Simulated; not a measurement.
# Collinear magnetic orders of EuGa4

Does EuGa4 prefer parallel or opposed moments?

Calculated with an electronic-structure code; PBEsol with U = 6 eV on Eu f; plane-wave spin-polarised DFT, collinear, default PAW files, self-consistent single point.

**Measured values to reproduce.**

For EuGa4, BaAl4-type tetragonal (Ga self-flux grown single crystal, 4.5 K), “Magnetic structure of divalent europium compound EuGa4 studied by single crystal time-of-flight neutron diffraction” (2016, arxiv:1607.02239) gives, by single-crystal TOF neutron diffraction refinement: moment (ordered moment per Eu, within the basal plane) 6.4 ± 0.2 μB [measured at 4.5 K, not extrapolated to zero; Eu2+ form factor assumed, two-domain model …].

Most raw output is cut from this account.

The database entry behind the starting cell differs from later determinations by our own check (about 0.5 % long), so it need not match the best structure at ambient conditions.

## Step 1: Starting point

Symmetry: I4/mmm, No. 139, tetragonal system. Conventional cell: a = 4.420 Å, b = 4.420 Å, c = 10.720 Å, α = 90.00°, β = 90.00°, γ = 90.00°. Nearest to Eu lie 16 Ga at 3.38 to 3.47 Å. Nearest to Ga lie 8 Ga at 2.61 to 3.13 Å and 4 Eu at 3.47 Å. Ga has 5 Ga at 2.57 to 2.61 Å and 4 Eu at 3.38 Å nearest. Farther neighbours are not listed.

## Step 2: Order 1, typed as ferro +

The density is converged from the given moments; the state reached depends on that start.

All moments start parallel, the simplest order.

Contents of input.yaml:

```yaml
crystal:
  lattice:
    - [-2.21, 2.21, 5.36]
    - [2.21, -2.21, 5.36]
    - [2.21, 2.21, -5.36]
  atoms:
    - { symbol: Eu, position: [0.0, 0.0, 0.0], spin: 7.0 }
    - { symbol: Ga, position: [0.75, 0.25, 0.5] }
    - { symbol: Ga, position: [0.25, 0.75, 0.5] }
    - { symbol: Ga, position: [0.38, 0.38, 0.0] }
    - { symbol: Ga, position: [0.62, 0.62, 0.0] }
magnetization:
  spin_polarized: true
kpoints:
  mp_grid: { grid: [14, 14, 14] }
hamiltonian:
  xc: pbesol
  hubbard: { sites: [{ species: Eu, l: f, u_eff: 6.0 }] }
scf:
  occupations: { method: fermi_dirac, width: 0.15 }
  lower_state_search: "off"
checkpoint:
  write: ground.run
  compress: false
  write_wavefunctions: false
  write_every: 100000
```

Launch:

```sh
> dft run input.yaml --threads 4 --pin off --max-ram 8192MiB --backend cpu --events-out ev --progress --plain --runs-dir out
```

Elapsed: 91 s, on 4 threads of Arm Neoverse V2, shared host; peak memory 2.1 GiB; 5.7 min of CPU time.

Site moment by atom:

| atom | site moment (μB) |
| --- | --- |
| Eu1 | 6.94 |
| Ga2 | -0.01 |
| Ga3 | -0.01 |
| Ga4 | -0.01 |
| Ga5 | -0.01 |

The run ends ferromagnetic, with moments up to 6.94 μB.

## Step 3: Run 2 (antiferro q=(0,0,1/2) +−)

Wavevectors q are in fractions of the reciprocal vectors of the first cell as typed.

Now an order with opposed moments, at the same cutoff and smearing.

The cell is doubled to 10 atoms to hold this order.

input.yaml, the sections that differ from step 2:

```yaml
crystal:
  lattice:
    - [-2.21, 2.21, 5.36]
    - [2.21, -2.21, 5.36]
    - [4.42, 4.42, -10.72]
  atoms:
    - { symbol: Eu, position: [0.0, 0.0, 0.0], spin: 7.0 }
    - { symbol: Eu, position: [0.0, 0.0, 0.5], spin: -7.0 }
    - { symbol: Ga, position: [0.75, 0.25, 0.25] }
    - { symbol: Ga, position: [0.75, 0.25, 0.75] }
    - { symbol: Ga, position: [0.25, 0.75, 0.25] }
    - { symbol: Ga, position: [0.25, 0.75, 0.75] }
    - { symbol: Ga, position: [0.38, 0.38, 0.0] }
    - { symbol: Ga, position: [0.38, 0.38, 0.5] }
    - { symbol: Ga, position: [0.62, 0.62, 0.0] }
    - { symbol: Ga, position: [0.62, 0.62, 0.5] }
kpoints:
  mp_grid: { grid: [14, 14, 7] }
# magnetization, hamiltonian, scf, checkpoint: as in step 2
```

Run time: 3.4 min. Hardware: 4 threads; peak memory 6 GiB; 14 min of CPU time.

Site moment by atom:

| atom | site moment (μB) |
| --- | --- |
| Eu1 | 6.95 |
| Eu2 | -6.95 |
| Ga3 | 0.00 |
| Ga4 | 0.00 |
| Ga5 | 0.00 |
| Ga6 | 0.00 |
| Ga7 | 0.00 |
| Ga8 | 0.00 |
| Ga9 | 0.00 |
| Ga10 | 0.00 |

The run ends antiferromagnetic, with moments up to 6.95 μB, 0.0591 meV an atom above the first run in free energy.

## Step 4: Start 3: antiferro q=(0,1/2,0) +−

The cell is doubled to 10 atoms to hold this order.

This run holds the same structure in another cell (b 6.205 → 12.409 Å, c 12.409 → 6.205 Å).

input.yaml, the sections that differ from step 3:

```yaml
crystal:
  lattice:
    - [-2.21, 2.21, 5.36]
    - [4.42, -4.42, 10.72]
    - [2.21, 2.21, -5.36]
  atoms:
    - { symbol: Eu, position: [0.0, 0.0, 0.0], spin: 7.0 }
    - { symbol: Eu, position: [0.0, 0.5, 0.0], spin: -7.0 }
    - { symbol: Ga, position: [0.75, 0.125, 0.5] }
    - { symbol: Ga, position: [0.75, 0.625, 0.5] }
    - { symbol: Ga, position: [0.25, 0.375, 0.5] }
    - { symbol: Ga, position: [0.25, 0.875, 0.5] }
    - { symbol: Ga, position: [0.38, 0.19, 0.0] }
    - { symbol: Ga, position: [0.38, 0.69, 0.0] }
    - { symbol: Ga, position: [0.62, 0.31, 0.0] }
    - { symbol: Ga, position: [0.62, 0.81, 0.0] }
kpoints:
  mp_grid: { grid: [14, 7, 14] }
# magnetization, hamiltonian, scf, checkpoint: as in step 3
```

Wall time 5 min (4 threads); peak memory 7.7 GiB.

The run was cut off at the time limit after its SCF loop had closed; no result of it is taken.

## Step 5: Run 4 (antiferro q=(1/2,1/2,1/2) +−)

A self-consistent run from these starting moments shows which magnetic state they lead to.

This order needs a doubled cell of 10 atoms.

This run holds the same structure in another cell (a 6.205 → 12.409 Å, b 6.205 → 10.720 Å, c 12.409 → 4.420 Å, α 138.3 → 90.0°, β 138.3 → 69.1°, γ 60.5 → 30.2°).

input.yaml, the sections that differ from step 4:

```yaml
crystal:
  lattice:
    - [-4.42, 4.42, 10.72]
    - [0.0, 0.0, 10.72]
    - [0.0, 4.42, 0.0]
  atoms:
    - { symbol: Eu, position: [0.0, 0.0, 0.0], spin: 7.0 }
    - { symbol: Eu, position: [0.5, 0.0, 0.0], spin: -7.0 }
    - { symbol: Ga, position: [0.0, 0.25, 0.5] }
    - { symbol: Ga, position: [0.5, 0.25, 0.5] }
    - { symbol: Ga, position: [0.5, 0.75, 0.5] }
    - { symbol: Ga, position: [0.0, 0.75, 0.5] }
    - { symbol: Ga, position: [0.0, 0.38, 0.0] }
    - { symbol: Ga, position: [0.5, 0.38, 0.0] }
    - { symbol: Ga, position: [0.0, 0.62, 0.0] }
    - { symbol: Ga, position: [0.5, 0.62, 0.0] }
kpoints:
  mp_grid: { grid: [7, 14, 14] }
# magnetization, hamiltonian, scf, checkpoint: as in step 4
```

Wall time 2.3 min (4 threads); peak memory 4.1 GiB; 9.3 min of CPU time.

The run ends antiferromagnetic, with moments up to 6.96 μB, 0.624 meV an atom below the first run in free energy.

## Step 6: The states side by side

Lowest of the starts tried; no proof of the ground state. Ranking, by row:

| typed order | final state | order kept | energy over the lowest (meV an atom) | energy (meV a magnetic atom) | largest moment (μB) | net moment (μB a cell) | atoms |
| --- | --- | --- | --- | --- | --- | --- | --- |
| antiferro q=(1/2,1/2,1/2) +- | antiferromagnetic | yes | 0 | 0 | 6.956 | 0 | 10 |
| ferro + | ferromagnetic | yes | 0.624 | 3.122 | 6.945 | 7.033 | 5 |
| antiferro q=(0,0,1/2) +- | antiferromagnetic | yes | 0.684 | 3.418 | 6.95 | 0 | 10 |

## Step 7: Outcome

```json
{
  "lowest state found": "antiferromagnetic (typed antiferro q=(1/2,1/2,1/2) +−)",
  "largest site moment in that state": "6.96 μB",
  "net moment a cell in that state": "0 μB",
  "next state": "ferromagnetic, 3.12 meV a magnetic atom higher"
}
```

What this shows: Of the runs that finished, the antiferromagnetic state from the start «antiferro q=(1/2,1/2,1/2) +−» lies lowest, with moments up to 6.96 μB, 3.1 meV a magnetic atom below the next, a ferromagnetic state. The moments on Eu change by no more than 1 % between the orders, so they keep their size. Not in the ranking, since the run did not finish: «antiferro q=(0,1/2,0) +−».

What this leaves open: Only free energies at a smearing of 0.15 eV are compared; with states at the Fermi level the differences shift at zero width. Only 3 distinct end states were reached, which is no proof of the ground state: further patterns and wavevectors are not in the ranking. Computed site moments are spin alone, inside a sphere; measured ones hold the orbital part as well. The cell is a database entry; whether it is the phase that this substance takes at low temperature was not checked, so the results belong to this structure alone. The program's own search for lower states was off in the run that this rests on. The 4f shell is half filled, so it carries no orbital moment to first order.

Comparison with the measured values:

| quantity | measured | PBEsol with U = 6 eV on Eu f |
| --- | --- | --- |
| moment (Eu) (μB) | 6.4 | 6.96 (+8.7 %) |

Measured values from arxiv:1607.02239 (2016).

**Verdict.** The moment is off by +8.7 %. No cell relaxation is part of this session.

[Logs and program files are shortened in this print: banners, set-up blocks, solver, clock and traceback lines can be left out without a mark of their own.]

[Logs are printed without paths, hosts, clocks, repeated set-up lines and the standing remarks that a program may print on its own settings, such as how far it seeks lower states.]

[Hosts, paths, dates, database ids (printed as entryN), source tags and the programs' standing remarks are cut or masked in the printed files.]

[Where a cell is said to come from a database of computed structures, the database is the Materials Project.]
